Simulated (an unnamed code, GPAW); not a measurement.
**WSeS (model structure): second-harmonic generation and kin**

Aim: the second-order susceptibility of WSeS (model structure), which has no centre of inversion. The structure is a model built here, which may or may not match a known phase. The cell is first relaxed with the unnamed code.

Main program and level: GPAW 26.7.0; DFT, PBE, plane-wave PAW (GPAW data sets), scalar-relativistic, independent-particle second-harmonic generation.

### 1. Set-up

The cell holds 3 atoms: 1 W, 1 Se and 1 S. Its edges and angles: a = 3.295 Å, b = 3.295 Å, c = 30.277 Å, α = 90.0°, β = 90.0°, γ = 120.0°. The S of the upper face replaced by Se in a single layer of WS2. Vacuum lies along c. The height across the vacuum is the one that the program set for its solve, not the one typed.

### 2. Relaxation

The structure was built or cut out here, so it is relaxed before any spectrum is computed.

This step: DFT, PBE, plane-wave PAW, default files, scalar-relativistic, relaxation (unnamed code).

Contents of input.yaml:

```yaml
crystal:
  lattice:
    - [3.2954032283, -2.9e-09, 0.0]
    - [-1.6477016117, 2.8539029129, 0.0]
    - [0.0, 0.0, 19.125]
  atoms:
    - { symbol: W, position: [0.0, 0.0, 0.5] }
    - { symbol: Se, position: [0.3333333333, 0.6666666667, 0.58466425] }
    - { symbol: S, position: [0.3333333333, 0.6666666667, 0.41533575] }
  periodic: [true, true, false]
kpoints:
  mp_grid: { grid: [8, 8, 1] }
scf:
  occupations: { method: fermi_dirac, width: 0.05 }
hamiltonian:
  xc: pbe
output:
  forces: true
  stress: true
relax:
  f_tol: 0.02
  max_steps: 50
  cell: {}
```

Run with:

```console
$ dft run input.yaml --threads 1 --pin off --max-ram 4096MiB --backend cpu --events-out ev --progress --plain --runs-dir out
```

Numbers of over 12 decimals in the logs are rounded to 6 here.

The log of the run:

```text
[...]
F+E_penalty+E_count = -16758.01814404 eV   max|allowed force component| = 4.697e-3 eV/Å   (the final SCF, on the basis selected at the relaxed cell)
  cell:  # Å, volume = 277.2807 Å³
    - [3.251917, -2.8267079569704238e-9, 0]
    - [-1.625958, 2.816243, 0]
    - [0, 0, 30.276815125]
  atoms:
    - { symbol: W, position: [-1.4171063434718486e-18, -3.8702509340919363e-17, 0.313901] }
    - { symbol: Se, position: [0.333333, 0.666667, 0.370481] }
    - { symbol: S, position: [0.333333, 0.666667, 0.263124] }
[key lines of the parts left out:]
SCF converged after 7 iterations
Free energy (F): -16758.018144 eV
Fermi energy:    -4.541010 eV
P = ½ c Tr σ = 0.0281 N/m
```

Wall time 28 s (1 thread of Arm Neoverse V2, shared host); peak memory 0.45 GiB.

With the open boundary the program solves in a cell lengthened to 30.3 Å along the normal; volumes below are of that cell.

The steps of the relaxation:

| step | energy less that of the first step (eV) | largest force component (eV/Å) | volume (Å³) |
| --- | --- | --- | --- |
| 1 | 0.0000 | 2.4901 | 284.75 |
| 2 | -0.0757 | 1.6489 | 275.51 |
| 3 | -0.1256 | 0.0879 | 278.00 |
| 4 | -0.1261 | 0.0452 | 277.47 |
| 5 | -0.1262 | 0.0048 | 277.28 |
| 6* | -0.1259 | 0.0047 | 277.28 |

Relaxation steps marked * repeat the geometry before them on a plane-wave basis chosen anew for their cell, so energy and pressure can jump there.

The run keeps the 6 symmetry operations that it works with, so distortions that break them were not tested.

| cell as run | before | after | change |
| --- | --- | --- | --- |
| a (Å) | 3.295 | 3.252 | -1.3 % |
| b (Å) | 3.295 | 3.252 | -1.3 % |

The atoms that moved most (Å, along periodic axes as changes of fractional coordinates times the final cell, across vacuum about the mean position):

| atom | dx | dy | dz | length |
| --- | --- | --- | --- | --- |
| W1 | 0.000 | 0.000 | -0.059 | 0.059 |
| Se2 | 0.000 | 0.000 | 0.035 | 0.035 |
| S3 | 0.000 | 0.000 | 0.023 | 0.023 |

The relaxed structure:

```xyz
3
Lattice="3.2519 0.0000 0.0000 -1.6260 2.8162 0.0000 0.0000 0.0000 30.2768" Properties=species:S:1:pos:R:3
W     0.0000    0.0000    9.5039
Se    0.0000    1.8775   11.2170
S     0.0000    1.8775    7.9666
```

The relaxation ends with a largest force component of 0.0047 eV/Å.

### 3. Ground state

The self-consistent density comes first; it also tells whether there is a gap, which decides the occupations and the need for a Drude term.

This step: DFT, PBE, plane-wave PAW (GPAW data sets), scalar-relativistic, ground state (GPAW 26.7.0).

The cell differs from the one that the last finished run ended in (c 30.277 → 19.125 Å).

Contents of gs.py:

```python
from ase import Atoms
from ase.dft.bandgap import bandgap
from gpaw import GPAW, PW, FermiDirac

atoms = Atoms(['W', 'Se', 'S'],
              cell=[[3.251916839392, -0.000000002843, 0.000000000000],
                    [-1.625958417233, 2.816242595329, 0.000000000000],
                    [0.000000000000, 0.000000000000, 19.125000000000]],
              scaled_positions=[[1.000000000000, 1.000000000000, 0.495406698800],
                                [0.333333333333, 0.666666666667, 0.584978641600],
                                [0.333333333333, 0.666666666667, 0.415021358400]],
              pbc=[True, True, False])
atoms.calc = GPAW(mode=PW(500), xc='PBE', kpts={'size': (8, 8, 1), 'gamma': True},
                  occupations=FermiDirac(0.05), maxiter=150, txt='gs.txt')
print('energy (eV)', atoms.get_potential_energy())
print('Fermi level (eV)', atoms.calc.get_fermi_level())
print('valence electrons', atoms.calc.get_number_of_electrons())
print('gap (eV)', bandgap(atoms.calc, output=None)[0])
print('direct gap (eV)', bandgap(atoms.calc, direct=True, output=None)[0])
atoms.calc.write('gs.gpw')
```

Run with:

```console
$ OMP_NUM_THREADS=1 python gs.py
```

The log of the run:

```text
__  _  _
 | _ |_)|_||  |
 |__||  | ||/\| - 26.7.0

Versions:
  Python: 3.12.14
  ASE:    3.29.0
  Numpy:  2.5.5
  Scipy:  1.18.1
  Libxc:  7.0.0

Input parameters:
  mode=PW(ecut=500.0),
  kpts=MonkhorstPack(size=(8, 8, 1), gamma=True),
  maxiter=150,
  occupations=Occupations(name='fermi-dirac', width=0.05, fixmagmom=False),
  xc=XC(name='PBE')

Diagonalizing LCAO Hamiltonian
Converting LCAO to pw mode

       Se

[...]
|         18 |         4.247 |     0.000 |
|         19 |         4.362 |     0.000 |

Gap: 1.990 eV
Transition (v -> c):
  (s=0, k=0, n=12, [0.00, 0.00, 0.00]) -> (s=0, k=6, n=13, [0.38, 0.38, 0.00])
Direct/indirect transitions are different
Direct gap: 2.080 eV
Transition at: (s=0, k=6, n=12, [0.38, 0.38, 0.00])
vacuum-level: 4.462  # V

--- standard output ---
energy (eV) -21.219568
Fermi level (eV) -0.085208
valence electrons 26.0
gap (eV) 1.990176
direct gap (eV) 2.079741
[key lines of the parts left out:]
Converged in 16 steps
Free energy:     -21.219568
dipole moment: (2.198466, 12.700622, 0.051394)  # |e|*Ang
```

Read-outs, printed or worked out from the files:

```
energy                 : -21.22 eV
Fermi energy           : -0.08521 eV
gap on the k-mesh      : 1.990 eV
direct gap on the mesh : 2.080 eV
electrons              : 26
```

There is a gap, 1.99 eV on this mesh (points off the mesh can give less).

### 4. Momentum matrix elements

First the matrix elements, on the mesh without point-group folding.

This step: DFT, PBE, plane-wave PAW (GPAW data sets), scalar-relativistic, bands at fixed density, momentum matrix elements (GPAW 26.7.0).

Contents of nlo.py:

```python
from ase.dft.bandgap import bandgap
from gpaw import GPAW, FermiDirac
from gpaw.nlopt.matrixel import make_nlodata

calc = GPAW('gs.gpw').fixed_density(kpts={'size': (17, 17, 1), 'gamma': True}, nbands=35, convergence={'bands': 29},
                                    occupations=FermiDirac(0.001), symmetry={'point_group': False, 'time_reversal': True}, txt='nlo.txt')
print('gap (eV)', bandgap(calc, output=None)[0])
print('direct gap (eV)', bandgap(calc, direct=True, output=None)[0])
print('top band over the Fermi level (eV)', min(calc.get_eigenvalues(kpt=k)[28] for k in range(len(calc.get_ibz_k_points()))) - calc.get_fermi_level())
calc.write('nlo.gpw', mode='all')
make_nlodata('nlo.gpw', ni=1, nf=29).write('mml.npz')
```

Run with:

```console
$ OMP_NUM_THREADS=1 python nlo.py
```

The log of the run:

```text
Diagonalizing LCAO Hamiltonian
Converting LCAO to pw mode
convergence criteria:
- Maximum integral of absolute [eigenst]ate change: 4e-08 eV^2 / valence electron
maximum number of iterations: 150

SCF iterations
|iter     |      energy | eigst |  dens |
|iter:   1||             | +2.54 |       |
|iter:   2||             | +1.18 |       |
|iter:   3||             | -0.07 |       |
[...]
|iter:   9||             | -6.26 |       |
|iter:  10||             | -7.01 |       |
|iter:  11||             | -7.60c|       |
SCF steps: 11
  __  _  _
 | _ |_)|_||  |
[...]
Versions:
  Python: 3.12.14
  ASE:    3.29.0
  Numpy:  2.5.5
  Scipy:  1.18.1
  Libxc:  7.0.0

Input parameters:
  mode=PW(ecut=500.0),
  convergence={'bands': 29},
  gpts=array([ 18,  18, 100]),
  kpts=MonkhorstPack(size=(17, 17, 1), gamma=True),
  maxiter=150,
  nbands=35,
  occupations=Occupations(name='fermi-dirac', width=0.001, fixmagmom=False),
  parallel={},
  symmetry=Symmetry(point_group=False),
  xc=XC(name='PBE')

--- standard output ---
gap (eV) 1.798667
direct gap (eV) 1.798667
top band over the Fermi level (eV) 10.654247
Calculating momentum matrix elements for spin channel 0.
```

Read-outs, printed or worked out from the files:

| Item | Value |
| --- | --- |
| direct gap on the mesh | 1.799 eV |

### 5. Second-harmonic generation

χ(2) couples two photons to one and vanishes in a crystal with a centre of inversion.

This step: DFT, PBE, plane-wave PAW (GPAW data sets), scalar-relativistic, independent-particle second-harmonic generation (GPAW 26.7.0).

Contents of shg.py:

```python
import numpy as np
from gpaw.mpi import world
from gpaw.nlopt.basic import NLOData
from gpaw.nlopt.shg import get_shg

nlodata = NLOData.load('mml.npz', comm=world)
w = np.linspace(0.05, 6, 121)
for pol in ['xxy', 'xxz', 'zxx']:
    x = get_shg(nlodata, freqs=w, eta=0.05, pol=pol, eshift=0, gauge='lg', out_name=f'shg_{pol}.npy')
    np.savetxt(f'shg_{pol}.txt', np.c_[w, x[1].real * 1e12, x[1].imag * 1e12], fmt='%.5g', header='eV, Re and Im chi(2) in pm/V')
```

Run with:

```console
$ OMP_NUM_THREADS=1 python shg.py
```

The log of the run:

```text

--- standard output ---
Calculating SHG spectrum (in 1 cores).
Calculation in the lg gauge for element xxy.

Calculating SHG spectrum (in 1 cores).
Calculation in the lg gauge for element xxz.

Calculating SHG spectrum (in 1 cores).
Calculation in the lg gauge for element zxx.
```

Read-outs, printed or worked out from the files:

* largest chi(2) component at low energy: 107.1 nm pm/V
* largest chi(2) at a resonance: 686.4 nm pm/V

Sum at mesh points, not converged in k. |χ(2)(−2ω;ω,ω)| against pump photon energy; values in nm pm/V:

| pump photon energy (eV) | xxy | xxz | zxx |
| --- | --- | --- | --- |
| 0.2 | 112 | 8.95 | 21.1 |
| 0.4 | 129 | 9.90 | 22.2 |
| 0.6 | 171 | 12.0 | 24.7 |
| 0.8 | 315 | 16.1 | 32.4 |
| 1.0 | 240 | 38.0 | 40.0 |
| 1.2 | 364 | 68.8 | 16.3 |
| 1.4 | 500 | 119 | 17.1 |
| 1.6 | 292 | 165 | 114 |
| 1.8 | 427 | 140 | 205 |
| 2.0 | 684 | 144 | 103 |
| 2.2 | 501 | 95.0 | 199 |
| 2.4 | 352 | 137 | 217 |
| 2.6 | 601 | 67.3 | 399 |
| 2.8 | 461 | 15.2 | 308 |
| 3.0 | 499 | 47.9 | 254 |
| 3.2 | 492 | 163 | 183 |
| 3.4 | 224 | 63.3 | 60.8 |
| 3.6 | 272 | 114 | 159 |
| 3.8 | 215 | 109 | 173 |
| 4.0 | 155 | 50.2 | 129 |
| 4.2 | 241 | 88.2 | 108 |
| 4.4 | 37.7 | 80.7 | 117 |
| 4.6 | 122 | 42.6 | 85.9 |
| 4.8 | 108 | 60.6 | 51.6 |
| 5.0 | 81.5 | 60.6 | 89.7 |
| 5.2 | 28.3 | 46.3 | 138 |
| 5.4 | 38.1 | 79.2 | 58.9 |
| 5.6 | 29.3 | 94.2 | 56.5 |
| 5.8 | 79.2 | 30.0 | 20.5 |
| 6.0 | 69.6 | 66.3 | 18.7 |

### 6. Summary of results

| Property | Result |
| --- | --- |
| largest chi(2) component at low energy (second-harmonic generation, xxy) | 107 nm pm/V |

The largest component at low energy is 107 nm pm/V; the highest resonance of the components run reaches 686 nm pm/V on the program's fine grid, a height that hangs on mesh and broadening. Heights and fine structure depend on the k-mesh and the broadening typed. These are independent-particle sums without local fields or excitons, and a gap that is too small makes χ(2) too large. The scripts print values over the cell's volume; the tables give them times the cell height, 1.91 nm. Spin-orbit coupling is left out although heavy atoms are present. Besides steps told in other documents, this task had 1 run with a known fault of program or setting; those not told in a step above aren't shown.

[Machine, clock and banner lines and Python warnings are left out of the logs.]

[Logs are printed without paths, hosts, clocks, repeated set-up lines and the standing remarks that a program may print on its own settings, such as how far it seeks lower states.]

[Hosts, paths, dates, database ids (printed as entryN), source tags and the programs' standing remarks are cut or masked in the printed files.]
